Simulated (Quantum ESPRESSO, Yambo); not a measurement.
# Excitons of AgBr (Bromargyrite): kernels and approximations, part 2 of 4

Wanted: excitons and ε₂ of AgBr (Bromargyrite), with cost.

Quantum ESPRESSO 7.5 and Yambo 5.3.0; PBE and many-body steps on it, plane waves. Known limits of the many-body steps: not at the basis limit; d shell near the gap, gap tends to lie low; no spin-orbit coupling; coarse k mesh; bindings not settled in the k mesh.

So far. Step 4 (Screening and self-energy, 4×4×4 mesh, 127 bands …): The gap on the mesh goes from 0.68 eV to 2.04 eV, a correction of +1.36 eV. Step 5 (Empty states on the mesh, 4×4×4 mesh, 29 bands): On this mesh the gap is 0.676 eV.

## 7. Excitons

Light makes an electron and a hole together. The Bethe-Salpeter equation adds their screened attraction and their exchange, in a window of bands around the gap.

This step: Bethe-Salpeter equation on PBE with a scissors shift, plane waves, norm-conserving pseudopotentials.

Contents of bse3.in:

```
optics
bss
bse
em1s
dipoles
rim_cut
RandQpts= 1000000
RandGvec= 1 RL
Chimod= "HARTREE"
BSKmod= "SEX"
BSEmod= "resonant"
BSSmod= "d"
BSENGexx= 20 Ry
BSENGBlk= 4 Ry
% BSEQptR
 1 | 1 |
%
% BSEBands
 16 | 19 |
%
% BEnRange
 0 | 7 | eV
%
% BDmRange
 0.1 | 0.1 | eV
%
BEnSteps= 141
% BLongDir
 1 | 0 | 0 |
%
% BndsRnXs
 10 | 29 |
%
NGsBlkXs= 4 Ry
% LongDrXs
 1 | 1 | 1 |
%
% KfnQP_E
 1.886 | 1.0 | 1.0 |
%
WRbsWF
FFTGvecs= 34 Ry
```

The run is started by

```
$ OMP_NUM_THREADS=1 mpirun -n 4 yambo -F bse3.in -J bse3 -C bse3 > bse3.log
```

The log of the run:

```text
 Yambo, version 5.3.0

 [02] CORE Variables Setup
 =========================

  [... cell, symmetries and grids as in the set-up ...]

  [02.05] Energies & Occupations
  ==============================

  [X] === General ===
  [X] Electronic Temperature                        :  0.000000  0.000000 [eV K]
  [X] Bosonic    Temperature                        :  0.000000  0.000000 [eV K]
  [X] Finite Temperature mode                       : no
  [X] El. density                                   :  0.74786E+24 [cm-3]
  [X] Fermi Level                                   :  9.392991 [eV]

  [X] === Gaps and Widths ===
  [X] Conduction Band Min                           :  0.676463 [eV]
  [X] Valence Band Max                              :  0.000000 [eV]
  [X] Filled Bands                                  :  18
  [X] Empty Bands                                   :  19  29
  [X] Direct Gap                                    :  2.544364 [eV]
  [X] Direct Gap localized at k                     :  1
  [X] Indirect Gap                                  :  0.676463 [eV]
  [X] Indirect Gap between kpts                     :  3  1
  [X] Last valence band width                       :  2.238990 [eV]
  [X] 1st conduction band width                     :  4.251732 [eV]

 [03] Transferred momenta grid and indexing
 ==========================================

 [BZ sampling] Q-grid is User defined and/or read from the database

 IBZ Q-points                                      :   8
 BZ  Q-points                                      :   64

 K/Q-points units:
 rlu = crystal or reduced units; cc = cartesian coordinates; iku = interal k-units

 Q [1]          [rlu]:  0.000000  0.000000  0.000000
 Q [2]          [rlu]:  0.87369E-17  0.87369E-17  0.25000
 Q [3]          [rlu]: -0.17474E-16 -0.17474E-16 -0.50000
 Q [4]          [rlu]:  0.37208E-17  0.25000      0.25000
 Q [5]          [rlu]:  0.80005E-17  0.25000      0.50000
 Q [6]          [rlu]: -0.17474E-16  0.25000     -0.25000
 Q [7]          [rlu]: -0.74416E-17 -0.50000     -0.50000
 Q [8]          [rlu]:  0.250000 -0.500000 -0.250000

  [03.01] X + BSE indexes
  =======================

   [03.01.01] Sigma indexes
   ========================

 [04] Coloumb potential Random Integration (RIM)
 ===============================================

  [04.01] RIM initialization
  ==========================

  * Diagonal components only detected *

  8 x (sBL volume)        :  0.095449 [a.u.]
  sBZ random points       :  1000000
  Points outside the sBZ  :   7968281
  RL volume               :  0.763589 [a.u.]
  Integrated volume       :  0.766629 [a.u.]

  [04.02] RIM integrals
  =====================

  Gamma point sphere radius             :  0.082897 [a.u.]
  Points outside the sphere             :   800476
  [Int_sBZ(q=0) 1/q^2]*(Vol_sBZ)^(-1/3) =:  7.776341
                                 should be <:  7.795600

  Summary of Coulomb integrals for non-metallic bands |Q|[au] RIM/Bare

  Q [1] 0.100000E-4 0.997530 * Q [2] 0.249326 1.068862
  Q [4] 0.287897 1.068048 * Q [6] 0.407147 1.029920
  Q [5] 0.477423 1.023247 * Q [3] 0.498652 1.020326
  Q [7] 0.575793 1.016898 * Q [8] 0.643756 1.013869

 [05] External/Internal QP corrections
 =====================================

 [QP_apply] Action to be applied: USER defined scissor

  [05.01]  QP corrections report
  ==============================

  [K+QP] === General ===
  [K+QP] Electronic Temperature                     :  0.000000  0.000000 [eV K]
  [K+QP] Bosonic    Temperature                     :  0.000000  0.000000 [eV K]
  [K+QP] Finite Temperature mode                    : no
  [K+QP] El. density                                :  0.74786E+24 [cm-3]
  [K+QP] Fermi Level                                :  0.000000 [eV]

  [K+QP] === Gaps and Widths ===
  [K+QP] Conduction Band Min                        :  2.562463 [eV]
  [K+QP] Valence Band Max                           :  0.000000 [eV]
  [K+QP] Filled Bands                               :  18
[...]

 [11] Game Over & Game summary
```

Numbers from this step:

```yaml
transitions_in_the_window: 192
direct_gap_of_the_transition_levels: 4.430 eV
lowest_state: 4.060 eV
first_strong_exciton_over_a_fiftieth_of_the_strongest_listed: 4.060 eV
binding_of_the_lowest_state_below_the_direct_gap: 0.3709 eV
coulomb_term_of_one_mesh_cell: 0.4339 eV
```

The binding is 0.85 times the screened Coulomb term of one mesh cell (0.43 eV), so it is not shown settled.

The lowest state lies at 4.060 eV, 0.371 eV under the direct gap.

Lines within 3 meV are set at the lowest of them, and the highest group, which the list may cut short, is left out. Exciton lines, with heights relative to the strongest:

| position (eV) | lines merged | strength, relative |
| --- | --- | --- |
| 4.059 | 3 | 45 |
| 5.021 | 2 | 0.0 |
| 5.025 | 3 | 100 |
| 5.121 | 3 | 0.0 |
| 5.125 | 3 | 0.0 |
| 5.160 | 3 | 0.0 |
| 5.163 | 2 | 0.0 |
| 5.320 | 3 | 9.2 |

The ε₂ has structure finer than the step of the table below, so its rows give means over 0.2 eV, whole bins alone (the curve runs from 0 to 7 eV). Peaks (eV: height): BSE 4.05: 11.2, 5.05: 23.7, 5.95: 21.7; no electron-hole interaction 4.45: 7.42, 5.50: 18.5, 6.35: 21.5.

Field along x; broadening 0.1 eV; transition window only. Limits: finite bands, cutoff and mesh; d shell near the gap, gap tends to lie low; no spin-orbit coupling; coarse k mesh; exciton not shown settled in the k mesh. ε₂ against photon energy; means over each step:

| photon energy (eV) | BSE | no electron-hole interaction |
| --- | --- | --- |
| 0.2 | 0.0271 | 0.0212 |
| 0.4 | 0.0295 | 0.0229 |
| 0.6 | 0.0323 | 0.0248 |
| 0.8 | 0.0355 | 0.0269 |
| 1.0 | 0.0392 | 0.0293 |
| 1.2 | 0.0436 | 0.0321 |
| 1.4 | 0.0488 | 0.0353 |
| 1.6 | 0.0550 | 0.0390 |
| 1.8 | 0.0626 | 0.0434 |
| 2.0 | 0.0720 | 0.0486 |
| 2.2 | 0.0839 | 0.0549 |
| 2.4 | 0.0993 | 0.0627 |
| 2.6 | 0.120 | 0.0724 |
| 2.8 | 0.149 | 0.0848 |
| 3.0 | 0.192 | 0.101 |
| 3.2 | 0.262 | 0.124 |
| 3.4 | 0.392 | 0.158 |
| 3.6 | 0.697 | 0.212 |
| 3.8 | 1.84 | 0.313 |
| 4.0 | 7.88 | 0.557 |
| 4.2 | 4.87 | 1.56 |
| 4.4 | 1.71 | 5.84 |
| 4.6 | 1.91 | 2.66 |
| 4.8 | 5.14 | 1.11 |
| 5.0 | 19.1 | 1.25 |
| 5.2 | 8.79 | 2.66 |
| 5.4 | 4.00 | 11.3 |
| 5.6 | 2.98 | 13.3 |
| 5.8 | 9.01 | 5.80 |
| 6.0 | 16.2 | 3.22 |
| 6.2 | 6.10 | 8.25 |
| 6.4 | 2.49 | 17.7 |
| 6.6 | 2.59 | 9.83 |
| 6.8 | 1.20 | 4.61 |

## 8. Triplet (no exchange term)

bse4.in, as its differences from bse3.in of step 7:

```diff
@@ -12,3 +12,3 @@
 BSSmod= "d"
-BSENGexx= 20 Ry
+BSENGexx= 1 RL
 BSENGBlk= 4 Ry
```

The run is started by

```
$ OMP_NUM_THREADS=1 mpirun -n 4 yambo -F bse4.in -J bse4,bse3_W -C bse4 > bse4.log
```

The log of the run:

```text
 Yambo, version 5.3.0

 [02] CORE Variables Setup
 =========================

  [... cell, symmetries and grids as in the set-up ...]

  [02.05] Energies & Occupations
  ==============================

  [X] === General ===
  [X] Electronic Temperature                        :  0.000000  0.000000 [eV K]
  [X] Bosonic    Temperature                        :  0.000000  0.000000 [eV K]
  [X] Finite Temperature mode                       : no
  [X] El. density                                   :  0.74786E+24 [cm-3]
  [X] Fermi Level                                   :  9.392991 [eV]

  [X] === Gaps and Widths ===
  [X] Conduction Band Min                           :  0.676463 [eV]
  [X] Valence Band Max                              :  0.000000 [eV]
  [X] Filled Bands                                  :  18
  [X] Empty Bands                                   :  19  29
  [X] Direct Gap                                    :  2.544364 [eV]
  [X] Direct Gap localized at k                     :  1
  [X] Indirect Gap                                  :  0.676463 [eV]
  [X] Indirect Gap between kpts                     :  3  1
  [X] Last valence band width                       :  2.238990 [eV]
  [X] 1st conduction band width                     :  4.251732 [eV]

 [03] Transferred momenta grid and indexing
 ==========================================

 IBZ Q-points                                      :   8
 BZ  Q-points                                      :   64

 K/Q-points units:
 rlu = crystal or reduced units; cc = cartesian coordinates; iku = interal k-units

 Q [1]          [rlu]:  0.000000  0.000000  0.000000
 Q [2]          [rlu]:  0.87369E-17  0.87369E-17  0.25000
 Q [3]          [rlu]: -0.17474E-16 -0.17474E-16 -0.50000
[...]

 [11] Game Over & Game summary
[key lines of the parts left out:]
```

The lowest triplet lies at 4.043 eV; without spin-orbit coupling triplets are dark, so no spectrum is read.

## 9. Empty states on the mesh, 6×6×6 mesh, 29 bands

This step: Quantum ESPRESSO 7.5; DFT, PBE, plane waves, norm-conserving pseudopotentials.

Contents of pw.in:

```
&control
  calculation = 'nscf'
  prefix = 'x'
  outdir = 'o'
  pseudo_dir = 'pseudo'
/
&system
  ibrav = 0
  nat = 2
  ntyp = 2
  ecutwfc = 76.0
  nbnd = 29
  force_symmorphic = .true.
/
&electrons
  conv_thr = 1e-9
  electron_maxstep = 80
  diago_full_acc = .true.
  diago_thr_init = 5e-6
/
ATOMIC_SPECIES
  Ag 107.87 Ag.upf
  Br 79.904 Br.upf
CELL_PARAMETERS angstrom
  0.0000000000 2.8872500000 2.8872500000
  2.8872500000 0.0000000000 2.8872500000
  2.8872500000 2.8872500000 0.0000000000
ATOMIC_POSITIONS crystal
  Ag 0.0000000000 0.0000000000 0.0000000000
  Br 0.5000000000 0.5000000000 0.5000000000
K_POINTS automatic
  6 6 6 0 0 0
```

The run is started by

```
$ OMP_NUM_THREADS=1 mpirun -n 4 pw.x -nk 4 -in pw.in > pw.out
```

The log of the run:

```text
[banner, memory and clock lines left out]
Program PWSCF v.7.5 starts

     Atomic positions and unit cell read from directory:
     o/x.save/

     Message from routine setup:
     using ibrav=0 with symmetry is DISCOURAGED, use correct ibrav instead

     G-vector sticks info

     bravais-lattice index     =            0
     lattice parameter (alat)  =       7.7161  a.u.
     unit-cell volume          =     324.8477 (a.u.)^3
     number of atoms/cell      =            2
     number of atomic types    =            2
     number of electrons       =        36.00
[...]
21.1269  21.1269  22.3738  22.3738  26.7093

          k = 0.1179 0.1179-0.1179 (  3632 PWs)   bands (ev):

[...]
20.6125  23.1784  24.9307  24.9307  28.2158

          k = 0.2357 0.2357-0.2357 (  3633 PWs)   bands (ev):

[...]
-44.2127  -5.2644   4.7818   5.5376   5.5376   6.8890   6.8890   7.2082
     9.0342   9.0342  12.8929  16.0160  16.8812  16.8812  20.7101  21.4448
    21.4448  26.2402  26.9552  27.8017  27.8017

          k =-0.3536-0.3536 0.3536 (  3648 PWs)   bands (ev):

     [... further k-points ...]

     highest occupied, lowest unoccupied level (ev):     9.3930   10.0695

     XML data file, pseudopotentials, collected wavefunctions
```

Elapsed: 2.4 s, on 4 MPI ranks; peak memory 0.23 GiB.

This step gave:

- gap: 0.6765 eV
- k of the valence top: 0, 0, -0.5
- k of the conduction bottom: 0, 0, 0
- least direct gap: 2.544 eV
- k points computed: 16
- lowest point of the top converged band, above the valence top: 17.32 eV

On this mesh the gap is 0.676 eV.

## 10. Conversion and set-up

This step: Yambo 5.3.0; conversion and set-up on PBE, plane waves, norm-conserving pseudopotentials.

The run is started by

```
$ (cd o/x.save; p2y > p2y.log; mv SAVE ../..); yambo > setup.log
```

The log of the run:

```text
 Yambo, version 5.3.0

 [02] CORE Variables Setup
 =========================

  [02.01] Unit cells
  ==================

  Cell kind             :  FCC
  Atoms in the cell     :  Ag  Br
  number of Ag atoms    :  1
  number of Br atoms    :  1

  List of atomic masses
  Mass of Ag    :  107.8700
  Mass of Br    :  79.90400

  List of atomic coordinates    : [cc]
  Ag1       :  0.000000  0.000000  0.000000  order 1
  Br1       :  5.456112  5.456112  5.456112  order 2

  Alat factors          :  5.456112  5.456112  5.456112 [a.u.]
  Direct lattice volume :  324.8477 [a.u.]
[...]
Q [ 1]         [rlu]:  0.000000  0.000000  0.000000
 Q [ 2]         [rlu]: -0.52541E-17 -0.52541E-17  0.16667
 Q [ 3]         [rlu]: -0.10508E-16 -0.10508E-16  0.33333
[...]
Q [ 8]         [rlu]: -0.17474E-16  0.16667     -0.33333
 Q [ 9]         [rlu]:  0.10508E-16  0.16667     -0.16667
 Q [10]         [rlu]: -0.19141E-16  0.33333      0.33333
     [... 4 further rows ...]
 Q [15]         [rlu]:  0.166667  0.333333 -0.333333
 Q [16]         [rlu]:  0.166667 -0.500000 -0.333333

  [03.01] X indexes
  =================

   [03.01.01] Sigma indexes
   ========================

 [06] Game Over & Game summary
```

[end of part 2 of 4]

[Paths, hosts, dates, memory and timing lines, banners, echoed tables and standing remarks are left out of the program output.]

[Logs are printed without paths, hosts, clocks, repeated set-up lines and the standing remarks that a program may print on its own settings, such as how far it seeks lower states.]

[Runs of the session that timed out or met a known fault of the program may be left out.]

[Hosts, paths, dates, database ids (printed as entryN), source tags and the programs' standing remarks are cut or masked in the printed files.]
